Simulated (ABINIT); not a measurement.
# SnSe2 (P-3m1): G0W0 in ABINIT against the exchange cutoff

How does the gap of SnSe2 (P-3m1) converge in the exchange cutoff?

Program: ABINIT 10.8.3. Level of theory: PBE and many-body steps on it, plane waves. Results are calculated unless marked as measured.

### Step 1. The structure

The structure is trigonal, space group P-3m1 (No. 164). Conventional cell: a = 3.811 Å, b = 3.811 Å, c = 6.136 Å, α = 90.00°, β = 90.00°, γ = 120.00°. Nearest to Sn lie 6 Se at 2.68 Å. Nearest to Se lie 3 Sn at 2.68 Å. Farther neighbours and most contacts between anions are not listed.

The cell and positions come from the Crystallography Open Database and are kept as given unless a step says otherwise.

### Step 2. Screening, 3×3×2 mesh, 112 bands, screening to 130.6 eV

This step: ABINIT 10.8.3; RPA screening on PBE, plane waves, norm-conserving pseudopotentials.

The RPA dielectric matrix is built and inverted for each q.

Contents of run.abi:

```
acell 3*1.0 Angstrom
rprim 
  3.810999999987 0.000000000003 0.000000000000
  -1.905499999996 3.300422813810 0.000000000000
  0.000000000000 0.000000000000 6.136000000000
ntypat 2
znucl 50 34
natom 3
typat 1 2 2
xred 
  0.000000000000 0.000000000000 0.000000000000
  0.333333333333 0.666666666667 0.249000000000
  0.666666666667 0.333333333333 0.751000000000
pp_dirpath "pseudos"
pseudos "Sn.upf, Se.upf"
ecut 39
ngkpt 3 3 2
nshiftk 1
shiftk 0 0 0
kptopt 1
chksymbreak 0
istwfk *1
occopt 1
irdwfk 1
optdriver 3
nband 112
ecuteps 4.8
inclvkb 2
awtr 1
symchi 1
indata_prefix "in"
outdata_prefix "out"
tmpdata_prefix "tmp"
```

On the command line:

```sh
$ OMP_NUM_THREADS=1 mpirun -n 8 abinit run.abi > log
```

Log:

```text
.Version 10.8.3 of ABINIT. v10.8.2 released Aug 2026.

 Symmetries : space group P-3 m 1 (#164); Bravais hP (primitive hexag.)
[... echo of the input left out ...]
== DATASET  1 ==================================================================
-   mpi_nproc: 8, omp_nthreads: 1 (-1 if OMP is not activated)

--- !DatasetInfo
iteration_state: {dtset: 1, }
dimensions: {natom: 3, nkpt: 6, mband: 112, nsppol: 1, nspinor: 1, nspden: 1, mpw: 6092, }
cutoff_energies: {ecut:  39.0, pawecutdg:  -1.0, }
electrons: {nelect:   4.60000000E+01, charge:   0.00000000E+00, occopt:   1.00000000E+00, tsmear:   1.00000000E-02, }

 SCREENING: Calculation of the susceptibility and dielectric matrices

 Based on a program developped by R.W. Godby, V. Olevano, G. Onida, and L. Reining.
 Incorporated in ABINIT by V. Olevano, G.-M. Rignanese, and M. Torrent.
.Using double precision arithmetic ; gwpc =  8

[... cell and pseudopotentials left out ...]
--------------------------------------------------------------------------------

 ==== K-mesh for the wavefunctions ====
 Number of points in the irreducible wedge :     6
[... list of points left out ...]
 Together with 12 symmetry operations and time-reversal symmetry
 yields    18 points in the full Brillouin Zone.

 ==== Q-mesh for the screening function ====
 Number of points in the irreducible wedge :     6
[... list of points left out ...]
 Together with 12 symmetry operations and time-reversal symmetry
 yields    18 points in the full Brillouin Zone.

 setmesh: FFT mesh size selected  =    24x   24x   45
          total number of points  =        25920

 vcoul_init : cutoff-mode = AUXILIARY_FUNCTION
 q-points for optical limit:   1
     1)      0.000010    0.000020    0.000030

- screening: taking advantage of time-reversal symmetry
- Maximum band index for partially occupied states nbvw = 23
- Remaining bands to be divided among processors   nbcw = 89
- Number of bands treated by each node ~11

 Number of electrons calculated from density =   46.0000; Expected =   46.0000
 average of density, n =  0.088322
 r_s =    1.3930
 omega_plasma =   28.6675 [eV]

 calculating chi0 at frequencies [eV] :
  1    0.000000E+00    0.000000E+00
  2    0.000000E+00    2.866746E+01

--------------------------------------------------------------------------------
  q-point number  1        q = ( 0.000000, 0.000000, 0.000000) [r.l.u.]
--------------------------------------------------------------------------------
[... chi0 elements left out ...]
 For q-point:  0.000010 0.000020 0.000030
  dielectric constant =  20.1596
  dielectric constant without local fields =  23.0074

  Average fulfillment of the sum rule on Im[epsilon] for q-point    1 :     54.59  [%]
[... wings left out ...]
  q-point number  2        q = ( 0.333333, 0.000000, 0.000000) [r.l.u.]
--------------------------------------------------------------------------------
[... chi0 elements left out ...]
  Average fulfillment of the sum rule on Im[epsilon] for q-point    2 :     60.07  [%]

 [... 4 further q-points ...]
```

Elapsed: 29 s, on 8 MPI ranks of Arm Neoverse N1, shared host; peak memory 1.5 GiB.

This step gave:

```yaml
eps_infinity_with_local_fields_on_this_mesh_along_the_program_s_q_direction: 20.16
the_same_without_local_fields: 23.01
plasma_frequency: 28.67 eV
plane_waves_in_the_screening_matrix: 263
```

Local fields lower ε∞ by 12 %. On a Γ-centred mesh this coarse the value itself is usually too large, while a short band sum pulls it down.

### Step 3. 3.9 Ha

This step: G0W0 on PBE, plane waves, norm-conserving pseudopotentials.

run.abi, as its differences from that of step 2:

```diff
@@ -24,8 +24,15 @@
 irdwfk 1
-optdriver 3
+optdriver 4
 nband 112
+gwcalctyp 0
+ecutsigx 3.9
+symsigma 1
+nkptgw 1
+kptgw 
+  0.0000000000 0.0000000000 0.0000000000
+bdgw 
+  21 25
 ecuteps 4.8
-inclvkb 2
-awtr 1
-symchi 1
+irdscr 1
+ppmodel 1
 indata_prefix "in"
```

Log:

```text
.Version 10.8.3 of ABINIT. v10.8.2 released Aug 2026.

 Symmetries : space group P-3 m 1 (#164); Bravais hP (primitive hexag.)
[... echo of the input left out ...]
== DATASET  1 ==================================================================
-   mpi_nproc: 8, omp_nthreads: 1 (-1 if OMP is not activated)

--- !DatasetInfo
iteration_state: {dtset: 1, }
dimensions: {natom: 3, nkpt: 6, mband: 112, nsppol: 1, nspinor: 1, nspden: 1, mpw: 6092, }
cutoff_energies: {ecut:  39.0, pawecutdg:  -1.0, }
electrons: {nelect:   4.60000000E+01, charge:   0.00000000E+00, occopt:   1.00000000E+00, tsmear:   1.00000000E-02, }

 SIGMA: Calculation of the GW corrections

 Based on a program developped by R.W. Godby, V. Olevano, G. Onida, and L. Reining.
 Incorporated in ABINIT by V. Olevano, G.-M. Rignanese, and M. Torrent.
.Using double precision arithmetic ; gwpc =  8

[... cell and pseudopotentials left out ...]
--------------------------------------------------------------------------------

 ==== K-mesh for the wavefunctions ====
 Number of points in the irreducible wedge :     6
[... list of points left out ...]
 Together with 12 symmetry operations and time-reversal symmetry
 yields    18 points in the full Brillouin Zone.

 ==== Q-mesh for screening function ====
 Number of points in the irreducible wedge :     6
[... list of points left out ...]
 Together with 12 symmetry operations and time-reversal symmetry
 yields    18 points in the full Brillouin Zone.

 vcoul_init : cutoff-mode = AUXILIARY_FUNCTION
 q-points for optical limit:   1
     1)      0.000010    0.000020    0.000030
 setmesh: FFT mesh size selected  =    24x   24x   45
          total number of points  =        25920

 Number of electrons calculated from density =   46.0000; Expected =   46.0000
 average of density, n =  0.088322
 r_s =    1.3930
 omega_plasma =   28.6675 [eV]

 === KS Band Gaps ===
  >>>> For spin  1
   Minimum direct gap =   1.0626 [eV], located at k-point      :   0.0000  0.0000  0.0000
   Fundamental gap    =   1.0626 [eV], Top of valence bands at :   0.0000  0.0000  0.0000
                                       Bottom of conduction at :   0.0000  0.0000  0.0000
 SIGMA fundamental parameters:
 PLASMON POLE MODEL  1
 number of plane-waves for SigmaX                  197
 number of plane-waves for SigmaC and W            197
 number of plane-waves for wavefunctions          5979
 number of bands                                   112
 number of independent spin polarizations            1
 number of spinorial components                      1
 number of k-points in IBZ                           6
 number of q-points in IBZ                           6
 number of symmetry operations                      12
 number of k-points in BZ                           18
 number of q-points in BZ                           18
 number of frequencies for dSigma/dE                 9
 frequency step for dSigma/dE [eV]                0.25
 number of omega for Sigma on real axis              0
 max omega for Sigma on real axis  [eV]           0.00
 zcut for avoiding poles [eV]                     0.10

 EPSILON^-1 parameters (SCR file):
 dimension of the eps^-1 matrix on file            263
 dimension of the eps^-1 matrix used               197
 number of plane-waves for wavefunctions          5979
 number of bands                                   112
 number of q-points in IBZ                           6
 number of frequencies                               2
 number of real frequencies                          1
 number of imag frequencies                          1

 matrix elements of self-energy operator (all in [eV])

 Perturbative Calculation

--- !SelfEnergy_ee
iteration_state: {dtset: 1, }
kpoint     : [   0.000,    0.000,    0.000, ]
spin       : 1
KS_gap     :    1.063
QP_gap     :    2.110
Delta_QP_KS:    1.047
data: !SigmaeeData |
     Band     E0 <VxcDFT>   SigX SigC(E0)      Z dSigC/dE  Sig(E)    E-E0       E
       21   3.393 -13.952 -16.192   2.333   0.783  -0.277 -13.879   0.073   3.465
       22   3.393 -13.952 -16.192   2.333   0.783  -0.277 -13.879   0.073   3.465
       23   3.798 -14.046 -16.435   2.261   0.788  -0.270 -14.147  -0.101   3.698
       24   4.861 -13.167  -8.881  -3.109   0.804  -0.243 -12.220   0.947   5.808
       25   6.747 -11.004  -6.390  -3.878   0.809  -0.237 -10.409   0.595   7.342

== END DATASET(S) ==============================================================
================================================================================

 -outvars: echo values of variables after computation  --------
           etotal      0.0000000000E+00
            nband         112
             nkpt           6
          spgroup         164
 [... the other variables as echoed above ...]

 Calculation completed.
```

Elapsed: 5.8 s, on 8 MPI ranks; peak memory 0.36 GiB.

This step gave:

```yaml
g0w0_gap_on_the_points_computed: 2.11 eV
starting_gap_on_the_mesh: 1.063 eV
k_of_the_valence_top: 0, 0, 0
k_of_the_conduction_bottom: 0, 0, 0
z_at_the_valence_top: 0.788
z_at_the_conduction_bottom: 0.804
least_direct_g0w0_gap_on_the_computed_points: 2.11 eV
```

### Step 4. 7.8 Ha

run.abi, as its differences from that of step 3:

```diff
@@ -27,3 +27,3 @@
 gwcalctyp 0
-ecutsigx 3.9
+ecutsigx 7.8
 symsigma 1
```

Log:

```text
.Version 10.8.3 of ABINIT. v10.8.2 released Aug 2026.

 Symmetries : space group P-3 m 1 (#164); Bravais hP (primitive hexag.)
[... echo of the input left out ...]
== DATASET  1 ==================================================================
-   mpi_nproc: 8, omp_nthreads: 1 (-1 if OMP is not activated)

--- !DatasetInfo
iteration_state: {dtset: 1, }
dimensions: {natom: 3, nkpt: 6, mband: 112, nsppol: 1, nspinor: 1, nspden: 1, mpw: 6092, }
cutoff_energies: {ecut:  39.0, pawecutdg:  -1.0, }
electrons: {nelect:   4.60000000E+01, charge:   0.00000000E+00, occopt:   1.00000000E+00, tsmear:   1.00000000E-02, }

 SIGMA: Calculation of the GW corrections

 Based on a program developped by R.W. Godby, V. Olevano, G. Onida, and L. Reining.
 Incorporated in ABINIT by V. Olevano, G.-M. Rignanese, and M. Torrent.
.Using double precision arithmetic ; gwpc =  8

[... cell and pseudopotentials left out ...]
--------------------------------------------------------------------------------

 ==== K-mesh for the wavefunctions ====
 Number of points in the irreducible wedge :     6
[... list of points left out ...]
 Together with 12 symmetry operations and time-reversal symmetry
 yields    18 points in the full Brillouin Zone.

 ==== Q-mesh for screening function ====
 Number of points in the irreducible wedge :     6
[... list of points left out ...]
 Together with 12 symmetry operations and time-reversal symmetry
 yields    18 points in the full Brillouin Zone.

 vcoul_init : cutoff-mode = AUXILIARY_FUNCTION
 q-points for optical limit:   1
     1)      0.000010    0.000020    0.000030
 setmesh: FFT mesh size selected  =    25x   25x   48
          total number of points  =        30000

 Number of electrons calculated from density =   46.0000; Expected =   46.0000
[...]
number of q-points in IBZ                           6
 number of symmetry operations                      12
 number of k-points in BZ                           18
 number of q-points in BZ                           18
 number of frequencies for dSigma/dE                 9
 frequency step for dSigma/dE [eV]                0.25
 number of omega for Sigma on real axis              0
 max omega for Sigma on real axis  [eV]           0.00
 zcut for avoiding poles [eV]                     0.10

 EPSILON^-1 parameters (SCR file):
 dimension of the eps^-1 matrix on file            263
 dimension of the eps^-1 matrix used               263
 number of plane-waves for wavefunctions          5979
 number of bands                                   112
 number of q-points in IBZ                           6
 number of frequencies                               2
 number of real frequencies                          1
 number of imag frequencies                          1

 matrix elements of self-energy operator (all in [eV])

 Perturbative Calculation

--- !SelfEnergy_ee
iteration_state: {dtset: 1, }
kpoint     : [   0.000,    0.000,    0.000, ]
spin       : 1
KS_gap     :    1.063
QP_gap     :    1.889
Delta_QP_KS:    0.827
data: !SigmaeeData |
     Band     E0 <VxcDFT>   SigX SigC(E0)      Z dSigC/dE  Sig(E)    E-E0       E
       21   3.393 -13.952 -16.782   2.324   0.783  -0.278 -14.348  -0.396   2.997
       22   3.393 -13.952 -16.782   2.324   0.783  -0.278 -14.348  -0.396   2.997
       23   3.798 -14.046 -17.053   2.249   0.787  -0.271 -14.643  -0.596   3.202
       24   4.861 -13.167  -9.768  -3.112   0.804  -0.244 -12.937   0.230   5.091
       25   6.747 -11.004  -6.871  -3.874   0.809  -0.237 -10.795   0.209   6.955

== END DATASET(S) ==============================================================
================================================================================

 -outvars: echo values of variables after computation  --------
           etotal      0.0000000000E+00
            nband         112
             nkpt           6
          spgroup         164
 [... the other variables as echoed above ...]

 Calculation completed.
```

Elapsed: 6.8 s, on 8 MPI ranks; peak memory 1.2 GiB; 54 s of CPU time.

Numbers from this step:

* G0W0 gap on the points computed: 1.889 eV
* starting gap on the mesh: 1.063 eV
* k of the valence top: 0, 0, 0
* k of the conduction bottom: 0, 0, 0
* Z at the valence top: 0.787
* Z at the conduction bottom: 0.804
* least direct G0W0 gap on the computed points: 1.889 eV

(Part 1 of 2 ends here.)

[Paths, hosts, dates, memory and timing lines, banners, echoed tables and standing remarks are left out of the program output.]

[Logs are printed without paths, hosts, clocks, repeated set-up lines and the standing remarks that a program may print on its own settings, such as how far it seeks lower states.]

[Runs of the session that timed out or met a known fault of the program may be left out.]

[Hosts, paths, dates, database ids (printed as entryN), source tags and the programs' standing remarks are cut or masked in the printed files.]

[G0W0 gaps are taken among the corrected bands and points alone; a level outside them can change the order at an edge.]

[Where the unnamed code stands beside ABINIT at settings called matched, ABINIT's density can come from a denser mesh and the files from another edition; pairs whose starting gaps differed by over 0.03 eV were left out, so agreement reads better than it is.]
